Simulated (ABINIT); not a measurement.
# GaN (F-43m): a self-consistent loop beyond G0W0, cycle by cycle, part 3 of 3

Wanted: G0W0 and self-consistent gaps of GaN (F-43m), with the cost of the cycles.

ABINIT 10.8.3; LDA and many-body steps on it, plane waves. Known limits of the many-body steps: not at the basis limit; no spin-orbit coupling; coarse k mesh.

So far. Step 11 (QSGW, cycle 3): Against the cycle before, the gap moves by +0.076 eV.

**14. QSGW, cycle 4**

This step: QSGW on LDA, plane waves, norm-conserving pseudopotentials.

The input, run.abi:

```
acell 3*1.0 Angstrom
rprim 
  0.000000000000 2.253500607500 2.253500607500
  2.253500607500 0.000000000000 2.253500607500
  2.253500607500 2.253500607500 0.000000000000
ntypat 2
znucl 31 7
natom 2
typat 1 2
xred 
  0.000000000000 0.000000000000 0.000000000000
  0.750000000000 0.750000000000 0.750000000000
pp_dirpath "pseudos"
pseudos "Ga.upf, N.upf"
ecut 45
ngkpt 4 4 4
nshiftk 1
shiftk 0 0 0
kptopt 1
chksymbreak 0
istwfk *1
occopt 1
irdwfk 1
optdriver 4
nband 81
gwcalctyp 28
ecutsigx 45
symsigma 0
nkptgw 8
kptgw 
  0.0000000000 0.0000000000 0.0000000000
  0.2500000000 0.0000000000 0.0000000000
  0.5000000000 0.0000000000 0.0000000000
  0.2500000000 0.2500000000 0.0000000000
  0.5000000000 0.2500000000 0.0000000000
  -0.2500000000 0.2500000000 0.0000000000
  0.5000000000 0.5000000000 0.0000000000
  -0.2500000000 0.5000000000 0.2500000000
bdgw 
  11 23
  11 23
  11 23
  11 23
  11 23
  11 23
  11 23
  11 23
ecuteps 8.3
irdscr 1
ppmodel 1
irdqps 1
rhoqpmix 0.3
indata_prefix "in"
outdata_prefix "out"
tmpdata_prefix "tmp"
```

Command:

```sh
$ OMP_NUM_THREADS=1 mpirun -n 8 abinit run.abi > log
```

Output:

```text
.Version 10.8.3 of ABINIT. v10.8.2 released Aug 2026.

 Symmetries : space group F-4 3 m (#216); Bravais cF (face-center cubic)
[... echo of the input left out ...]
== DATASET  1 ==================================================================
-   mpi_nproc: 8, omp_nthreads: 1 (-1 if OMP is not activated)

--- !DatasetInfo
iteration_state: {dtset: 1, }
dimensions: {natom: 2, nkpt: 8, mband: 81, nsppol: 1, nspinor: 1, nspden: 1, mpw: 2252, }
cutoff_energies: {ecut:  45.0, pawecutdg:  -1.0, }
[...]
.  kptgw no:  3; Maximum DeltaE = (   0.016  -0.067) for band index:  9
[...]
.  kptgw no:  7; Maximum DeltaE = (   0.031  -0.152) for band index: 10
.  kptgw no:  8; Maximum DeltaE = (  -0.003   0.012) for band index: 11

== END DATASET(S) ==============================================================
================================================================================

 -outvars: echo values of variables after computation  --------
           etotal      0.0000000000E+00
            nband          81
             nkpt           8
          spgroup         216
 [... the other variables as echoed above ...]

 Calculation completed.
```

It took 46 s on 8 MPI ranks of Arm Neoverse V2, shared host; peak memory 1.8 GiB.

This step gave:

| Property | Result |
| --- | --- |
| quasiparticle gap on the mesh | 3.415 eV |
| gap of the density functional on the mesh | 1.753 eV |
| k of the valence top | 0, 0, 0 |
| k of the conduction bottom | 0, 0, 0 |
| least direct quasiparticle gap on the computed points | 3.415 eV |

Against the cycle before, the gap moves by −0.003 eV.

**15. Screening, 4×4×4 mesh, 81 bands, screening to 225.9 eV**

This step: RPA screening on LDA, plane waves, norm-conserving pseudopotentials.

The input, run.abi:

```
acell 3*1.0 Angstrom
rprim 
  0.000000000000 2.253500607500 2.253500607500
  2.253500607500 0.000000000000 2.253500607500
  2.253500607500 2.253500607500 0.000000000000
ntypat 2
znucl 31 7
natom 2
typat 1 2
xred 
  0.000000000000 0.000000000000 0.000000000000
  0.750000000000 0.750000000000 0.750000000000
pp_dirpath "pseudos"
pseudos "Ga.upf, N.upf"
ecut 45
ngkpt 4 4 4
nshiftk 1
shiftk 0 0 0
kptopt 1
chksymbreak 0
istwfk *1
occopt 1
irdwfk 1
optdriver 3
nband 81
ecuteps 8.3
inclvkb 2
awtr 1
symchi 1
gwcalctyp 28
mbpt_sciss 1.970 eV
nqptdm 1
qptdm 
  0 0 0
indata_prefix "in"
outdata_prefix "out"
tmpdata_prefix "tmp"
```

Output:

```text
.Version 10.8.3 of ABINIT. v10.8.2 released Aug 2026.

 Symmetries : space group F-4 3 m (#216); Bravais cF (face-center cubic)
[... echo of the input left out ...]
== DATASET  1 ==================================================================
-   mpi_nproc: 8, omp_nthreads: 1 (-1 if OMP is not activated)

--- !DatasetInfo
iteration_state: {dtset: 1, }
dimensions: {natom: 2, nkpt: 8, mband: 81, nsppol: 1, nspinor: 1, nspden: 1, mpw: 2252, }
cutoff_energies: {ecut:  45.0, pawecutdg:  -1.0, }
[...]
[... chi0 elements left out ...]
 For q-point:  0.000010 0.000020 0.000030
  dielectric constant =   6.5193
  dielectric constant without local fields =   6.9012

  Average fulfillment of the sum rule on Im[epsilon] for q-point    1 :     46.63  [%]
[... wings left out ...]
== END DATASET(S) ==============================================================
================================================================================

 -outvars: echo values of variables after computation  --------
           etotal      0.0000000000E+00
            nband          81
             nkpt           8
          spgroup         216
 [... the other variables as echoed above ...]

 Calculation completed.
```

Run time: 2.7 s. Hardware: 8 MPI ranks; peak memory 0.13 GiB.

Numbers from this step:

- ε∞ with local fields, on this mesh, along the program's q direction: 6.519
- the same without local fields: 6.901
- plasma frequency: 39.58 eV
- plane waves in the screening matrix: 169

This screening uses the functional's bands under a rigid shift, the mean opening of the cycle before.

**16. Screening, 4×4×4 mesh, 81 bands, screening to 225.9 eV**

This step: RPA screening on LDA from quasiparticle energies and orbitals, plane waves, norm-conserving pseudopotentials.

run.abi: that of step 15 with these lines changed.

```diff
@@ -29,7 +29,13 @@
 symchi 1
+irdqps 1
 gwcalctyp 28
-mbpt_sciss 1.970 eV
-nqptdm 1
+nqptdm 7
 qptdm 
-  0 0 0
+  0.2500000000 0.0000000000 0.0000000000
+  0.5000000000 0.0000000000 0.0000000000
+  0.2500000000 0.2500000000 0.0000000000
+  0.5000000000 0.2500000000 0.0000000000
+  -0.2500000000 0.2500000000 0.0000000000
+  0.5000000000 0.5000000000 0.0000000000
+  -0.2500000000 0.5000000000 0.2500000000
 indata_prefix "in"
```

The input, mrgscr.stdin:

```
2
merged
q0_SCR
out_SCR
1
```

Command:

```sh
$ OMP_NUM_THREADS=1 mpirun -n 8 abinit run.abi > log; mrgscr < mrgscr.stdin
```

Output:

```text
.Version 10.8.3 of ABINIT. v10.8.2 released Aug 2026.

 Symmetries : space group F-4 3 m (#216); Bravais cF (face-center cubic)
[... echo of the input left out ...]
== DATASET  1 ==================================================================
-   mpi_nproc: 8, omp_nthreads: 1 (-1 if OMP is not activated)

--- !DatasetInfo
iteration_state: {dtset: 1, }
dimensions: {natom: 2, nkpt: 8, mband: 81, nsppol: 1, nspinor: 1, nspden: 1, mpw: 2252, }
cutoff_energies: {ecut:  45.0, pawecutdg:  -1.0, }
[...]
q-point number  1        q = ( 0.250000, 0.000000, 0.000000) [r.l.u.]
--------------------------------------------------------------------------------
[... chi0 elements left out ...]
  Average fulfillment of the sum rule on Im[epsilon] for q-point    2 :     58.82  [%]

--------------------------------------------------------------------------------
  q-point number  2        q = ( 0.500000, 0.000000, 0.000000) [r.l.u.]
--------------------------------------------------------------------------------
[... chi0 elements left out ...]
  Average fulfillment of the sum rule on Im[epsilon] for q-point    3 :     53.36  [%]

 [... 5 further q-points ...]
```

Wall time 6.3 s (8 MPI ranks); peak memory 0.89 GiB; 49 s of CPU time.

Numbers from this step:

```yaml
plasma_frequency: 39.58 eV
plane_waves_in_the_screening_matrix: 169
```

This screening reads the quasiparticle levels of the cycle before.

**17. QSGW, cycle 5**

This step: QSGW on LDA, plane waves, norm-conserving pseudopotentials.

run.abi: that of step 16 with these lines changed.

```diff
@@ -23,12 +23,10 @@
 irdwfk 1
-optdriver 3
+optdriver 4
 nband 81
-ecuteps 8.3
-inclvkb 2
-awtr 1
-symchi 1
-irdqps 1
 gwcalctyp 28
-nqptdm 7
-qptdm 
+ecutsigx 45
+symsigma 0
+nkptgw 8
+kptgw 
+  0.0000000000 0.0000000000 0.0000000000
   0.2500000000 0.0000000000 0.0000000000
@@ -40,2 +38,16 @@
   -0.2500000000 0.5000000000 0.2500000000
+bdgw 
+  11 23
+  11 23
+  11 23
+  11 23
+  11 23
+  11 23
+  11 23
+  11 23
+ecuteps 8.3
+irdscr 1
+ppmodel 1
+irdqps 1
+rhoqpmix 0.3
 indata_prefix "in"
```

Command:

```sh
$ OMP_NUM_THREADS=1 mpirun -n 8 abinit run.abi > log
```

Output:

```text
.Version 10.8.3 of ABINIT. v10.8.2 released Aug 2026.

 Symmetries : space group F-4 3 m (#216); Bravais cF (face-center cubic)
[... echo of the input left out ...]
== DATASET  1 ==================================================================
-   mpi_nproc: 8, omp_nthreads: 1 (-1 if OMP is not activated)

--- !DatasetInfo
iteration_state: {dtset: 1, }
dimensions: {natom: 2, nkpt: 8, mband: 81, nsppol: 1, nspinor: 1, nspden: 1, mpw: 2252, }
cutoff_energies: {ecut:  45.0, pawecutdg:  -1.0, }
[...]
.  kptgw no:  3; Maximum DeltaE = (  -0.006  -0.065) for band index: 10
[...]
.  kptgw no:  7; Maximum DeltaE = (  -0.013  -0.000) for band index: 13
.  kptgw no:  8; Maximum DeltaE = (  -0.067   0.026) for band index: 10

== END DATASET(S) ==============================================================
================================================================================

 -outvars: echo values of variables after computation  --------
           etotal      0.0000000000E+00
            nband          81
             nkpt           8
          spgroup         216
 [... the other variables as echoed above ...]

 Calculation completed.
```

Run time: 45 s. Hardware: 8 MPI ranks; peak memory 1.8 GiB; 6 min of CPU time.

This step gave:

| Property | Result |
| --- | --- |
| quasiparticle gap on the mesh | 3.397 eV |
| gap of the density functional on the mesh | 1.753 eV |
| k of the valence top | 0, 0, 0 |
| k of the conduction bottom | 0, 0, 0 |
| least direct quasiparticle gap on the computed points | 3.397 eV |

Against the cycle before, the gap moves by −0.018 eV.

**18. Screening, 4×4×4 mesh, 81 bands, screening to 225.9 eV**

This step: RPA screening on LDA, plane waves, norm-conserving pseudopotentials.

The input, run.abi:

```
acell 3*1.0 Angstrom
rprim 
  0.000000000000 2.253500607500 2.253500607500
  2.253500607500 0.000000000000 2.253500607500
  2.253500607500 2.253500607500 0.000000000000
ntypat 2
znucl 31 7
natom 2
typat 1 2
xred 
  0.000000000000 0.000000000000 0.000000000000
  0.750000000000 0.750000000000 0.750000000000
pp_dirpath "pseudos"
pseudos "Ga.upf, N.upf"
ecut 45
ngkpt 4 4 4
nshiftk 1
shiftk 0 0 0
kptopt 1
chksymbreak 0
istwfk *1
occopt 1
irdwfk 1
optdriver 3
nband 81
ecuteps 8.3
inclvkb 2
awtr 1
symchi 1
gwcalctyp 28
mbpt_sciss 1.964 eV
nqptdm 1
qptdm 
  0 0 0
indata_prefix "in"
outdata_prefix "out"
tmpdata_prefix "tmp"
```

Output:

```text
.Version 10.8.3 of ABINIT. v10.8.2 released Aug 2026.

 Symmetries : space group F-4 3 m (#216); Bravais cF (face-center cubic)
[... echo of the input left out ...]
== DATASET  1 ==================================================================
-   mpi_nproc: 8, omp_nthreads: 1 (-1 if OMP is not activated)

--- !DatasetInfo
iteration_state: {dtset: 1, }
dimensions: {natom: 2, nkpt: 8, mband: 81, nsppol: 1, nspinor: 1, nspden: 1, mpw: 2252, }
cutoff_energies: {ecut:  45.0, pawecutdg:  -1.0, }
[...]
[... chi0 elements left out ...]
 For q-point:  0.000010 0.000020 0.000030
  dielectric constant =   6.5241
  dielectric constant without local fields =   6.9064

  Average fulfillment of the sum rule on Im[epsilon] for q-point    1 :     46.63  [%]
[... wings left out ...]
== END DATASET(S) ==============================================================
================================================================================

 -outvars: echo values of variables after computation  --------
           etotal      0.0000000000E+00
            nband          81
             nkpt           8
          spgroup         216
 [... the other variables as echoed above ...]

 Calculation completed.
```

Elapsed: 2.8 s, on 8 MPI ranks; peak memory 0.13 GiB; 21 s of CPU time.

This step gave:

- ε∞ with local fields, on this mesh, along the program's q direction: 6.524
- the same without local fields: 6.906
- plasma frequency: 39.58 eV
- plane waves in the screening matrix: 169

This screening uses the functional's bands under a rigid shift, the mean opening of the cycle before.

**19. Screening, 4×4×4 mesh, 81 bands, screening to 225.9 eV**

This step: RPA screening on LDA from quasiparticle energies and orbitals, plane waves, norm-conserving pseudopotentials.

run.abi: that of step 18 with these lines changed.

```diff
@@ -29,7 +29,13 @@
 symchi 1
+irdqps 1
 gwcalctyp 28
-mbpt_sciss 1.964 eV
-nqptdm 1
+nqptdm 7
 qptdm 
-  0 0 0
+  0.2500000000 0.0000000000 0.0000000000
+  0.5000000000 0.0000000000 0.0000000000
+  0.2500000000 0.2500000000 0.0000000000
+  0.5000000000 0.2500000000 0.0000000000
+  -0.2500000000 0.2500000000 0.0000000000
+  0.5000000000 0.5000000000 0.0000000000
+  -0.2500000000 0.5000000000 0.2500000000
 indata_prefix "in"
```

mrgscr.stdin is that of step 16.

Command:

```sh
$ OMP_NUM_THREADS=1 mpirun -n 8 abinit run.abi > log; mrgscr < mrgscr.stdin
```

Output:

```text
.Version 10.8.3 of ABINIT. v10.8.2 released Aug 2026.

 Symmetries : space group F-4 3 m (#216); Bravais cF (face-center cubic)
[... echo of the input left out ...]
== DATASET  1 ==================================================================
-   mpi_nproc: 8, omp_nthreads: 1 (-1 if OMP is not activated)

--- !DatasetInfo
iteration_state: {dtset: 1, }
dimensions: {natom: 2, nkpt: 8, mband: 81, nsppol: 1, nspinor: 1, nspden: 1, mpw: 2252, }
cutoff_energies: {ecut:  45.0, pawecutdg:  -1.0, }
[...]
q-point number  1        q = ( 0.250000, 0.000000, 0.000000) [r.l.u.]
--------------------------------------------------------------------------------
[... chi0 elements left out ...]
  Average fulfillment of the sum rule on Im[epsilon] for q-point    2 :     58.81  [%]

--------------------------------------------------------------------------------
  q-point number  2        q = ( 0.500000, 0.000000, 0.000000) [r.l.u.]
--------------------------------------------------------------------------------
[... chi0 elements left out ...]
  Average fulfillment of the sum rule on Im[epsilon] for q-point    3 :     53.36  [%]

 [... 5 further q-points ...]
```

Wall time 6.3 s (8 MPI ranks); peak memory 0.89 GiB.

This step gave:

- plasma frequency: 39.58 eV
- plane waves in the screening matrix: 169

This screening reads the quasiparticle levels of the cycle before.

**20. QSGW, cycle 6**

This step: QSGW on LDA, plane waves, norm-conserving pseudopotentials.

run.abi: that of step 19 with these lines changed.

```diff
@@ -23,12 +23,10 @@
 irdwfk 1
-optdriver 3
+optdriver 4
 nband 81
-ecuteps 8.3
-inclvkb 2
-awtr 1
-symchi 1
-irdqps 1
 gwcalctyp 28
-nqptdm 7
-qptdm 
+ecutsigx 45
+symsigma 0
+nkptgw 8
+kptgw 
+  0.0000000000 0.0000000000 0.0000000000
   0.2500000000 0.0000000000 0.0000000000
@@ -40,2 +38,16 @@
   -0.2500000000 0.5000000000 0.2500000000
+bdgw 
+  11 23
+  11 23
+  11 23
+  11 23
+  11 23
+  11 23
+  11 23
+  11 23
+ecuteps 8.3
+irdscr 1
+ppmodel 1
+irdqps 1
+rhoqpmix 0.3
 indata_prefix "in"
```

Command:

```sh
$ OMP_NUM_THREADS=1 mpirun -n 8 abinit run.abi > log
```

Output:

```text
.Version 10.8.3 of ABINIT. v10.8.2 released Aug 2026.

 Symmetries : space group F-4 3 m (#216); Bravais cF (face-center cubic)
[... echo of the input left out ...]
== DATASET  1 ==================================================================
-   mpi_nproc: 8, omp_nthreads: 1 (-1 if OMP is not activated)

--- !DatasetInfo
iteration_state: {dtset: 1, }
dimensions: {natom: 2, nkpt: 8, mband: 81, nsppol: 1, nspinor: 1, nspden: 1, mpw: 2252, }
cutoff_energies: {ecut:  45.0, pawecutdg:  -1.0, }
[...]
.  kptgw no:  3; Maximum DeltaE = (  -0.005  -0.059) for band index:  9
[...]
.  kptgw no:  7; Maximum DeltaE = (   0.007  -0.000) for band index: 13
.  kptgw no:  8; Maximum DeltaE = (   0.081  -0.063) for band index: 10

== END DATASET(S) ==============================================================
================================================================================

 -outvars: echo values of variables after computation  --------
           etotal      0.0000000000E+00
            nband          81
             nkpt           8
          spgroup         216
 [... the other variables as echoed above ...]

 Calculation completed.
```

The job ended after 50 s (8 MPI ranks; peak memory 1.8 GiB).

This step gave:

| Item | Value |
| --- | --- |
| quasiparticle gap on the mesh | 3.390 eV |
| gap of the density functional on the mesh | 1.753 eV |
| k of the valence top | 0, 0, 0 |
| k of the conduction bottom | 0, 0, 0 |
| least direct quasiparticle gap on the computed points | 3.390 eV |

Against the cycle before, the gap moves by −0.007 eV.

**21. Side by side**

Times are wall times on 8 MPI ranks of Arm Neoverse V2, shared host, good to a factor of about two. A run's time includes the screening step that it read.

| run | mesh | bands | screening cutoff (eV) | DFT gap (eV) | gap on the mesh (eV) | direct (eV) | ε∞ used | time |
| --- | --- | --- | --- | --- | --- | --- | --- | --- |
| G0W0 | 4×4×4 | 81 | 225.9 | 1.753 | 2.837 | 2.837 | 9.12 | 12 s |
| QSGW, cycle 1 | 4×4×4 | 81 | 225.9 | 1.753 | 3.080 | 3.080 | 9.12 | 53 s |
| QSGW, cycle 2 | 4×4×4 | 81 | 225.9 | 1.753 | 3.342 | 3.342 | 6.81 | 55 s |
| QSGW, cycle 3 | 4×4×4 | 81 | 225.9 | 1.753 | 3.418 | 3.418 | 6.57 | 55 s |
| QSGW, cycle 4 | 4×4×4 | 81 | 225.9 | 1.753 | 3.415 | 3.415 | 6.52 | 55 s |
| QSGW, cycle 5 | 4×4×4 | 81 | 225.9 | 1.753 | 3.397 | 3.397 | 6.52 | 54 s |
| QSGW, cycle 6 | 4×4×4 | 81 | 225.9 | 1.753 | 3.390 | 3.390 | 6.52 | 59 s |

**22. Summary of results**

| Item | Value |
| --- | --- |
| G0W0 | 2.837 eV |
| QSGW, cycle 1 | 3.080 eV |
| QSGW, cycle 2 | 3.342 eV |
| QSGW, cycle 3 | 3.418 eV |
| QSGW, cycle 4 | 3.415 eV |
| QSGW, cycle 5 | 3.397 eV |
| QSGW, cycle 6 | 3.390 eV |
| known limits | not at the basis limit; no spin-orbit coupling; coarse k mesh |

What this shows: Only the bands that the input lists are updated; the others, empty or deep, keep the functional's energies or take a rigid shift. QSGW ends at 3.39 eV, +0.55 eV from G0W0, after 6 cycles that took 5.4 min beside the first screening; the last moved the gap by 0.007 eV. Against experiment, by QSGW, cycle 6: the direct gap of 3.39 eV lies +0.16 eV from the measured 3.23 eV (exciton, 300 K, on 3C-SiC/Si(001), 2022). An exciton line or allowed optical edge lies below the quasiparticle gap by the binding energy; a forbidden edge can push the onset above it. These are gaps on the mesh, at modest bands and cutoff. The calculation has static nuclei and no excitons; a measured gap holds zero-point and thermal motion, which mostly lowers it. Bands and cutoff are finite, so the gap is not at the basis limit. The miss can reach some tenths of an eV and take either sign; the mesh is an error of its own. The 4×4×4 mesh is coarse for this cell, which bears on the long-range parts of exchange and screening. In the updated screening the q = 0 part is built from Kohn-Sham bands under a rigid shift, the other q from the quasiparticle levels. The many-body steps are scalar-relativistic: spin-orbit coupling is not in them.

[Paths, hosts, dates, memory and timing lines, banners, echoed tables and standing remarks are left out of the program output.]

[Logs are printed without paths, hosts, clocks, repeated set-up lines and the standing remarks that a program may print on its own settings, such as how far it seeks lower states.]

[Runs of the session that timed out or met a known fault of the program may be left out.]

[Hosts, paths, dates, database ids (printed as entryN), source tags and the programs' standing remarks are cut or masked in the printed files.]

[G0W0 gaps are taken among the corrected bands and points alone; a level outside them can change the order at an edge.]

[Where the unnamed code stands beside ABINIT at settings called matched, ABINIT's density can come from a denser mesh and the files from another edition; pairs whose starting gaps differed by over 0.03 eV were left out, so agreement reads better than it is.]
